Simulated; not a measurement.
## Preparing BiPO4 (P2_1/m) as a host crystal

Aim: the runs on the perfect crystal BiPO4 (P2_1/m) that a defect calculation needs first.

Calculated with an electronic-structure code; plane-wave PAW DFT, PBEsol; relaxation of the defect-free supercell from random displacements, a test of the host's stability.

## 1. The starting structure

The cell holds 72 atoms: 12 Bi, 12 P and 48 O. Cell: a = 11.875 Å, b = 8.609 Å, c = 9.460 Å, α = 87.0°, β = 94.4°, γ = 85.9°.

## 2. Defect free supercell relaxed from displaced atoms

The input displaces the atoms at random before the relaxation, so that it can leave a symmetric saddle if there is one.

Contents of pristine.rattled/input.yaml:

```yaml
crystal:
  lattice:
    - [9.4439069371, 7.1984227149, -0.0480375705]
    - [-4.7219534686, 7.1984227149, 0.0240187853]
    - [-0.8594536095, 0.0, 9.4213436457]
  atoms:
    - { symbol: Bi, position: [0.2953822455, 0.4546177545, 0.0667871781] }
    - { symbol: Bi, position: [0.6287155789, 0.1212844211, 0.0667871781] }
    - { symbol: Bi, position: [0.9620489122, 0.7879510878, 0.0667871781] }
    - { symbol: Bi, position: [0.0379510878, 0.2120489122, 0.433212822] }
    - { symbol: Bi, position: [0.3712844211, 0.8787155789, 0.433212822] }
    - { symbol: Bi, position: [0.7046177545, 0.5453822455, 0.433212822] }
    - { symbol: P, position: [0.1363987151, 0.6136012849, 0.3270791417] }
    - { symbol: P, position: [0.4697320484, 0.2802679516, 0.3270791417] }
    - { symbol: P, position: [0.8030653817, 0.9469346183, 0.3270791417] }
    - { symbol: P, position: [0.1969346183, 0.0530653817, 0.1729208583] }
    - { symbol: P, position: [0.5302679516, 0.7197320484, 0.1729208583] }
    - { symbol: P, position: [0.8636012849, 0.3863987151, 0.1729208583] }
    - { symbol: O, position: [0.1315654011, 0.450244463, 0.405007112] }
    - { symbol: O, position: [0.4648987345, 0.1169111296, 0.405007112] }
    - { symbol: O, position: [0.7982320678, 0.7835777963, 0.405007112] }
    - { symbol: O, position: [0.1853469912, 0.0646530088, 0.3334421092] }
    - { symbol: O, position: [0.5186803245, 0.7313196755, 0.3334421092] }
    - { symbol: O, position: [0.8520136579, 0.3979863421, 0.3334421092] }
    - { symbol: O, position: [0.089641175, 0.9921686891, 0.094992888] }
    - { symbol: O, position: [0.4229745083, 0.6588353558, 0.094992888] }
    - { symbol: O, position: [0.7563078416, 0.3255020225, 0.094992888] }
    - { symbol: O, position: [0.2017679322, 0.2164222037, 0.094992888] }
    - { symbol: O, position: [0.5351012655, 0.8830888704, 0.094992888] }
    - { symbol: O, position: [0.8684345989, 0.549755537, 0.094992888] }
    - { symbol: O, position: [0.2436921584, 0.6744979775, 0.405007112] }
    - { symbol: O, position: [0.5770254917, 0.3411646442, 0.405007112] }
    - { symbol: O, position: [0.910358825, 0.0078313109, 0.405007112] }
    - { symbol: O, position: [0.1479863421, 0.6020136579, 0.1665578908] }
    - { symbol: O, position: [0.4813196755, 0.2686803245, 0.1665578908] }
    - { symbol: O, position: [0.8146530088, 0.9353469912, 0.1665578908] }
    - { symbol: O, position: [0.0288947691, 0.7211052309, 0.3411935508] }
    - { symbol: O, position: [0.3622281024, 0.3877718976, 0.3411935508] }
    - { symbol: O, position: [0.6955614357, 0.0544385643, 0.3411935508] }
    - { symbol: O, position: [0.3044385643, 0.9455614357, 0.1588064492] }
    - { symbol: O, position: [0.6377718976, 0.6122281024, 0.1588064492] }
    - { symbol: O, position: [0.9711052309, 0.2788947691, 0.1588064492] }
    - { symbol: Bi, position: [0.2953822455, 0.4546177545, 0.566787178] }
    - { symbol: Bi, position: [0.6287155789, 0.1212844211, 0.566787178] }
    - { symbol: Bi, position: [0.9620489122, 0.7879510878, 0.566787178] }
    - { symbol: Bi, position: [0.0379510878, 0.2120489122, 0.933212822] }
    - { symbol: Bi, position: [0.3712844211, 0.8787155789, 0.933212822] }
    - { symbol: Bi, position: [0.7046177545, 0.5453822455, 0.933212822] }
    - { symbol: P, position: [0.1363987151, 0.6136012849, 0.8270791417] }
    - { symbol: P, position: [0.4697320484, 0.2802679516, 0.8270791417] }
    - { symbol: P, position: [0.8030653817, 0.9469346183, 0.8270791417] }
    - { symbol: P, position: [0.1969346183, 0.0530653817, 0.6729208583] }
    - { symbol: P, position: [0.5302679516, 0.7197320484, 0.6729208583] }
    - { symbol: P, position: [0.8636012849, 0.3863987151, 0.6729208583] }
    - { symbol: O, position: [0.1315654011, 0.450244463, 0.905007112] }
    - { symbol: O, position: [0.4648987345, 0.1169111296, 0.905007112] }
    - { symbol: O, position: [0.7982320678, 0.7835777963, 0.905007112] }
    - { symbol: O, position: [0.1853469912, 0.0646530088, 0.8334421092] }
    - { symbol: O, position: [0.5186803245, 0.7313196755, 0.8334421092] }
    - { symbol: O, position: [0.8520136579, 0.3979863421, 0.8334421092] }
    - { symbol: O, position: [0.089641175, 0.9921686891, 0.594992888] }
    - { symbol: O, position: [0.4229745083, 0.6588353558, 0.594992888] }
    - { symbol: O, position: [0.7563078416, 0.3255020225, 0.594992888] }
    - { symbol: O, position: [0.2017679322, 0.2164222037, 0.594992888] }
    - { symbol: O, position: [0.5351012655, 0.8830888704, 0.594992888] }
    - { symbol: O, position: [0.8684345989, 0.549755537, 0.594992888] }
    - { symbol: O, position: [0.2436921584, 0.6744979775, 0.905007112] }
    - { symbol: O, position: [0.5770254917, 0.3411646442, 0.905007112] }
    - { symbol: O, position: [0.910358825, 0.0078313109, 0.905007112] }
    - { symbol: O, position: [0.1479863421, 0.6020136579, 0.6665578908] }
    - { symbol: O, position: [0.4813196755, 0.2686803245, 0.6665578908] }
    - { symbol: O, position: [0.8146530088, 0.9353469912, 0.6665578908] }
    - { symbol: O, position: [0.0288947691, 0.7211052309, 0.8411935508] }
    - { symbol: O, position: [0.3622281024, 0.3877718976, 0.8411935508] }
    - { symbol: O, position: [0.6955614357, 0.0544385643, 0.8411935508] }
    - { symbol: O, position: [0.3044385643, 0.9455614357, 0.6588064492] }
    - { symbol: O, position: [0.6377718976, 0.6122281024, 0.6588064492] }
    - { symbol: O, position: [0.9711052309, 0.2788947691, 0.6588064492] }
basis:
  ecutwfc: 420
  xc_grid: 2
hamiltonian:
  xc: pbesol
kpoints:
  mp_grid: { grid: [1, 1, 1], shift: [0.25, 0.25, 0.25] }
scf:
  occupations: { method: fermi_dirac, width: 0.01 }
  max_iter: 80
output:
  forces: true
relax:
  f_tol: 0.01
  max_steps: 120
  random_displacement: { amplitude: 0.08, seed: 6242 }
checkpoint:
  write: "../pristine.rattled.run"
  compress: false
  write_wavefunctions: false
  write_every: 100000
```

Launch:

```console
dft run input.yaml --threads 4 --pin off --max-ram 7536MiB --backend cpu --events-out ev --progress --plain --runs-dir out
```

Numbers of over 12 decimals in the logs are rounded to 6 here.

What it wrote:

```text
[... repeated set-up lines and file paths are left out, and long positions are rounded to six places ...]
Engine: dft, aarch64-unknown-linux-gnu
Pseudopotentials: kind: paw
Pseudopotential: Bi, paw, valence charge 15, recommended cutoff 420 eV (normal), Bi.paw
Pseudopotential: P, paw, valence charge 5, recommended cutoff 420 eV (normal), P.paw
Pseudopotential: O, paw, valence charge 6, recommended cutoff 420 eV (normal), O.paw
Functional definition: PBEsol
  exchange = pbesol_x
  correlation = pbesol_c
Crystal: 72 atoms, lattice volume = 960.266 Å³
Basis set: ecut = 420 eV, 18785 PW (Γ), exchange–correlation on 160×120×128 points (8 copies of the dense FFT grid, shifted against one another)
Bands: 336, of which v1, the nominal top of the filled ones, is band 264 counted from 1 (263 counted from 0)
Symmetry: 1 space group operations
k-points: 1
Non-local potential: Bi, projectors of the file, l = 0: 2, l = 1: 2, l = 2: 2, l = 3: 2
Non-local potential: P, projectors of the file, l = 0: 2, l = 1: 2, l = 2: 2
Non-local potential: O, projectors of the file, l = 0: 2, l = 1: 2, l = 2: 1
PAW form: soft (Blöchl's): semilocal exchange-correlation on the pseudo side does not see the compensation charge
PAW frozen core: Bi, regenerated for the run's functional, and the local potential with it (the file was generated under x = pbe(κ = 0.804, μ = 0.219515), c = pbe(β = 0.066725))
PAW frozen core: P, regenerated for the run's functional, and the local potential with it (the file was generated under x = pbe(κ = 0.804, μ = 0.219515), c = pbe(β = 0.066725))
PAW frozen core: O, regenerated for the run's functional, and the local potential with it (the file was generated under x = pbe(κ = 0.804, μ = 0.219515), c = pbe(β = 0.066725))
PAW one-centre angular grid: Bi, 590 points (default); XC on 64 Gauss nodes
PAW one-centre angular grid: P, 110 points (default); XC on 64 Gauss nodes
PAW one-centre angular grid: O, 110 points (default); XC on 64 Gauss nodes
Initial density: superposition of atomic densities (neutral atoms: chi_scale 0, normalization atom), corrected by the library's trained network
Initial wavefunctions: pseudopotential atomic-orbital guess
Functional: x = pbesol(κ = 0.804, μ = 0.123457), c = pbesol(β = 0.046)
SCF iter   1: F=—  HF=-182721.380378 eV  |F-HF|=—  |Δ(HF+E_count)|=         —  Δρ=1.40e-2  dr2=1.53e0  ethr=1.77e-3  ⟨swp⟩=6.0  Hψ=1465  notcnv=0  defer=37
preconditioner: auto → Resta (q_TF=auto, 2.469 Å⁻¹)  ε∞=3.4  [insulator: Δε(μ)=3.737 eV  Ē_g=17.757 eV  σ=0.010 eV  W_gap=1.00  n_scr=244 (ndim 8)  ℏωp=27.5 eV  f_vac=0.084  D(μ)=0.00/eV (n_scr^D=0)  ε∞_Penn≈3.4]
SCF iter   2: F=—  HF=-182720.974654 eV  |F-HF|=—  |Δ(HF+E_count)|=   4.06e-1  Δρ=2.52e-3  dr2=3.61e-2  ethr=2.90e-4  ⟨swp⟩=3.0  Hψ=539  notcnv=0  defer=67
SCF iter   3: F=—  HF=-182720.972518 eV  |F-HF|=—  |Δ(HF+E_count)|=   2.14e-3  Δρ=9.98e-4  dr2=7.74e-3  ethr=6.83e-6  ⟨swp⟩=3.0  Hψ=698  notcnv=0  defer=67
SCF iter   4: F=—  HF=-182720.974444 eV  |F-HF|=—  |Δ(HF+E_count)|=   1.93e-3  Δρ=5.50e-4  dr2=2.47e-3  ethr=1.47e-6  ⟨swp⟩=3.0  Hψ=435  notcnv=0  defer=67
SCF iter   5: F=—  HF=-182720.974537 eV  |F-HF|=—  |Δ(HF+E_count)|=   9.31e-5  Δρ=1.24e-4  dr2=1.22e-4  ethr=4.67e-7  ⟨swp⟩=2.0  Hψ=430  notcnv=0  defer=67
SCF iter   6: F=—  HF=-182720.974655 eV  |F-HF|=—  |Δ(HF+E_count)|=   1.18e-4  Δρ=4.30e-5  dr2=1.84e-5  ethr=2.32e-8  ⟨swp⟩=2.0  Hψ=425  notcnv=0  defer=67
SCF iter   7: F=—  HF=-182720.974668 eV  |F-HF|=—  |Δ(HF+E_count)|=   1.27e-5  Δρ=2.49e-5  dr2=5.52e-6  ethr=3.49e-9  ⟨swp⟩=2.0  Hψ=453  notcnv=0  defer=67
SCF iter   8: F=-182720.974669 eV  HF=-182720.974669 eV  |F-HF|=2.23e-7  |Δ(HF+E_count)|=   1.53e-6  Δρ=6.52e-6  dr2=4.34e-7  ethr=4.73e-10  ⟨swp⟩=4.0  Hψ=1009  notcnv=0
SCF 1 converged in 8 iterations: F = -182720.974669 eV  dr2 = 4.34e-7
  greatest PAW one-centre occupation: 0.992 electrons in one spin orbital (limit 2), on the Bi atom at site 1 (counted from 0), in its partial waves of l = 2
relax step   1: F+E_penalty+E_count = -182720.97466943 eV  Δ(F+E_penalty+E_count) = +0.000e0 eV  max|allowed force component| = 7.929e0 eV/Å  Δτ_max = 0.0000 Å  (8 SCF iters, dr2 threshold 2.50e-6 eV, accepted)
[...]
relax step   2: F+E_penalty+E_count = -182724.65021262 eV  Δ(F+E_penalty+E_count) = -3.676e0 eV  max|allowed force component| = 4.519e0 eV/Å  Δτ_max = 0.1949 Å  (7 SCF iters, dr2 threshold 1.00e-4 eV, accepted)
relax step   3: F+E_penalty+E_count = -182726.60199266 eV  Δ(F+E_penalty+E_count) = -1.952e0 eV  max|allowed force component| = 1.389e-1 eV/Å  Δτ_max = 0.1275 Å  (7 SCF iters, dr2 threshold 1.00e-4 eV, accepted)
relax step   4: F+E_penalty+E_count = -182726.63475043 eV  Δ(F+E_penalty+E_count) = -3.276e-2 eV  max|allowed force component| = 1.895e-2 eV/Å  Δτ_max = 0.0459 Å  (7 SCF iters, dr2 threshold 1.21e-6 eV, accepted)
relax step   5: F+E_penalty+E_count = -182726.63606065 eV  Δ(F+E_penalty+E_count) = -1.310e-3 eV  max|allowed force component| = 5.323e-3 eV/Å  Δτ_max = 0.0118 Å  (7 SCF iters, accepted)
relax step   6: F+E_penalty+E_count = -182726.63660140 eV  Δ(F+E_penalty+E_count) = -5.408e-4 eV  max|allowed force component| = 1.152e-2 eV/Å  Δτ_max = 0.0127 Å  (7 SCF iters, accepted)
[...]
Fermi energy:    8.686812 eV
--- Per-component energies (eV) ---
  E_band       = -2025.207709
  E_kinetic    = 13024.033619
  E_local      = -37626.317057  (includes V_loc(G=0)·N_el)
  E_nonlocal   = 9495.048633
  E_hartree    = 12678.970912
  E_xc         = -6082.450338
  E_vxc        = -7005.531355  (∫ρ·V_xc dr)
  E_paw        = -140082.833406  (= ΣΔE_a)
  E_vpaw       = -5270.495655  (= ΣTr[D̂ρ^β])
  E_aug_tail   = 0.112086  (compensation charges beyond the density's cutoff)
  E_ewald      = -34136.526798
  E_core_change = 3.323999  (= ΣΔE_core)
  E_smearing   = -0.000000  (= −TS)
  E_closure    = -0.000000  (closes the sum)
  Σ components = -182726.638348   (vs F -182726.638348, Δ=0.00e0)
--- Forces (eV/Å), atoms counted from 1 ---
  atom   1  Bi    -0.00096773    -0.00014647     0.00031865
  atom   2  Bi    -0.00147843    -0.00055140    -0.00041696
  atom   3  Bi    -0.00184900    -0.00078160    -0.00037276
  atom   4  Bi     0.00120334     0.00032030    -0.00012701
  atom   5  Bi     0.00176968     0.00048113     0.00030836
  atom   6  Bi     0.00111687     0.00114323    -0.00018965
  atom   7  P     -0.00014948     0.00007537     0.00276126
  atom   8  P      0.00174588    -0.00058339     0.00315745
  atom   9  P      0.00041937    -0.00038787     0.00249766
  atom  10  P     -0.00060687     0.00020045    -0.00366024
  atom  11  P     -0.00051692     0.00072509    -0.00343532
  atom  12  P     -0.00071105    -0.00006589    -0.00263508
  atom  13  O     -0.00185834     0.00025483    -0.00073338
  atom  14  O     -0.00102695    -0.00017881    -0.00086580
  atom  15  O     -0.00142405    -0.00042694    -0.00028137
  atom  16  O     -0.00073428    -0.00032148     0.00223390
  atom  17  O     -0.00062893     0.00004214     0.00229797
  atom  18  O     -0.00092703    -0.00001147     0.00242251
  atom  19  O      0.00028618    -0.00017944     0.00103854
  atom  20  O      0.00043257    -0.00057431     0.00063865
  atom  21  O     -0.00032338     0.00047932     0.00045612
  atom  22  O      0.00115731     0.00048147     0.00099806
  atom  23  O      0.00099768    -0.00033179     0.00080019
  atom  24  O      0.00129758    -0.00004170     0.00025813
[...]
atom  65  O      0.00035281     0.00059975    -0.00191703
  atom  66  O      0.00046605    -0.00005176    -0.00211316
  atom  67  O     -0.00052134     0.00006042     0.00085464
  atom  68  O     -0.00097222     0.00042656     0.00084776
  atom  69  O     -0.00078746     0.00057657     0.00013613
  atom  70  O      0.00028295    -0.00037107    -0.00087210
  atom  71  O     -0.00009866    -0.00017575    -0.00027663
  atom  72  O      0.00078812    -0.00045024    -0.00083443
  max |Σ_I F_I| component: 2.67e-6 eV/Å
--- Relaxed structure (10 steps of the walk, 9 accepted, 0 SCFs on fresh bases) ---
  F+E_penalty+E_count = -182726.63834817 eV   max|allowed force component| = 3.661e-3 eV/Å
  atoms:
    - { symbol: Bi, position: [0.294171, 0.456195, 0.068530] }
    - { symbol: Bi, position: [0.627506, 0.122857, 0.068550] }
    - { symbol: Bi, position: [0.960849, 0.789541, 0.068546] }
    - { symbol: Bi, position: [0.039069, 0.211259, 0.430956] }
    - { symbol: Bi, position: [0.372405, 0.877929, 0.430966] }
    - { symbol: Bi, position: [0.705730, 0.544571, 0.430967] }
    - { symbol: P, position: [0.133730, 0.616495, 0.330642] }
    - { symbol: P, position: [0.467051, 0.283166, 0.330645] }
    - { symbol: P, position: [0.800390, 0.949830, 0.330637] }
    - { symbol: P, position: [0.199525, 0.050960, 0.168853] }
    - { symbol: P, position: [0.532855, 0.717617, 0.168858] }
    - { symbol: P, position: [0.866193, 0.384279, 0.168860] }
    - { symbol: O, position: [0.129969, 0.452115, 0.407001] }
    - { symbol: O, position: [0.463295, 0.118786, 0.407008] }
    - { symbol: O, position: [0.796646, 0.785443, 0.406986] }
    - { symbol: O, position: [0.190954, 0.059526, 0.330054] }
    - { symbol: O, position: [0.524285, 0.726177, 0.330060] }
    - { symbol: O, position: [0.857620, 0.392833, 0.330063] }
    - { symbol: O, position: [0.091304, 0.990920, 0.092427] }
    - { symbol: O, position: [0.424624, 0.657592, 0.092442] }
    - { symbol: O, position: [0.757973, 0.324234, 0.092439] }
    - { symbol: O, position: [0.203275, 0.215341, 0.092489] }
    - { symbol: O, position: [0.536616, 0.881997, 0.092499] }
    - { symbol: O, position: [0.869944, 0.548667, 0.092514] }
    - { symbol: O, position: [0.241960, 0.676519, 0.407059] }
    - { symbol: O, position: [0.575282, 0.343188, 0.407066] }
    - { symbol: O, position: [0.908607, 0.009879, 0.407065] }
    - { symbol: O, position: [0.142304, 0.607931, 0.169442] }
    - { symbol: O, position: [0.475630, 0.274601, 0.169444] }
    - { symbol: O, position: [0.808970, 0.941276, 0.169435] }
    - { symbol: O, position: [0.026617, 0.723503, 0.349142] }
    - { symbol: O, position: [0.359936, 0.390159, 0.349147] }
    - { symbol: O, position: [0.693261, 0.056807, 0.349131] }
    - { symbol: O, position: [0.306646, 0.943975, 0.150349] }
    - { symbol: O, position: [0.639971, 0.610622, 0.150345] }
    - { symbol: O, position: [0.973314, 0.277291, 0.150356] }
    - { symbol: Bi, position: [0.294169, 0.456209, 0.568545] }
    - { symbol: Bi, position: [0.627514, 0.122856, 0.568544] }
    - { symbol: Bi, position: [0.960841, 0.789536, 0.568534] }
    - { symbol: Bi, position: [0.039071, 0.211262, 0.930953] }
    - { symbol: Bi, position: [0.372396, 0.877916, 0.930958] }
    - { symbol: Bi, position: [0.705738, 0.544584, 0.930968] }
    - { symbol: P, position: [0.133722, 0.616518, 0.830636] }
    - { symbol: P, position: [0.467057, 0.283160, 0.830643] }
    - { symbol: P, position: [0.800392, 0.949833, 0.830646] }
    - { symbol: P, position: [0.199523, 0.050965, 0.668857] }
    - { symbol: P, position: [0.532854, 0.717609, 0.668871] }
    - { symbol: P, position: [0.866186, 0.384281, 0.668862] }
[...]
- { symbol: O, position: [0.475639, 0.274577, 0.669445] }
    - { symbol: O, position: [0.808976, 0.941275, 0.669445] }
    - { symbol: O, position: [0.026605, 0.723514, 0.849134] }
    - { symbol: O, position: [0.359933, 0.390152, 0.849127] }
    - { symbol: O, position: [0.693259, 0.056799, 0.849145] }
    - { symbol: O, position: [0.306644, 0.943972, 0.650358] }
    - { symbol: O, position: [0.639972, 0.610616, 0.650355] }
    - { symbol: O, position: [0.973314, 0.277314, 0.650352] }
[key lines of the parts left out:]
SCF converged after 7 iterations
Free energy (F): -182726.638348 eV
```

It took 4.3 min on 4 threads of Arm Neoverse N1, shared host; peak memory 1.8 GiB; 16 min of CPU time.

The steps of the relaxation:

```
step  energy less that of the first step (eV)  largest force component (eV/Å)
   1                                   0.0000                          7.9287
   2                                  -3.6755                          4.5193
   3                                  -5.6273                          0.1389
   4                                  -5.6601                          0.0190
   5                                  -5.6614                          0.0053
   6                                  -5.6619                          0.0115
   7                                  -5.6623                          0.0077
   8                                  -5.6629                          0.0297
   9                                  -5.6624                          0.0523
  10                                  -5.6637                          0.0037
```

Relaxation step 9 was tried and not accepted.

The atoms that moved most (Å, from the sites as typed, ahead of the random displacement, the mean shift of all atoms taken out):

```
atom      dx      dy      dz  length
 O18   0.082   0.001  -0.030   0.088
 O64  -0.082  -0.001   0.030   0.087
 O53   0.082   0.001  -0.030   0.087
 O54   0.082   0.001  -0.030   0.087
 O17   0.082   0.001  -0.030   0.087
 O16   0.082   0.001  -0.030   0.087
 O29  -0.082  -0.001   0.030   0.087
 O52   0.082   0.001  -0.030   0.087
```

The relaxation ends 79 meV an atom lower than the displaced start, with a largest force component of 0.0037 eV/Å.

## 3. Outcome

| Item | Value |
| --- | --- |
| symmetric supercell less the displaced and relaxed one | 0.005 eV |

**Reading.** The energy fell by 5.664 eV from the randomly displaced start; against the sites as typed, O18 ends farthest off, by 0.09 Å, once the mean shift is taken out. The displaced cell ends within 0.01 eV of the symmetric one, so no lower structure shows in this supercell. All at zero temperature.

[Logs are printed without paths, hosts, clocks, repeated set-up lines and the standing remarks that a program may print on its own settings, such as how far it seeks lower states.]

[Hosts, paths, dates, database ids (printed as entryN), source tags and the programs' standing remarks are cut or masked in the printed files.]

[Runs of the host that timed out are not shown.]

[For some hosts the program warned that the k-mesh of the response run may be too coarse for force constants and the static dielectric constant; such warnings are not always shown.]
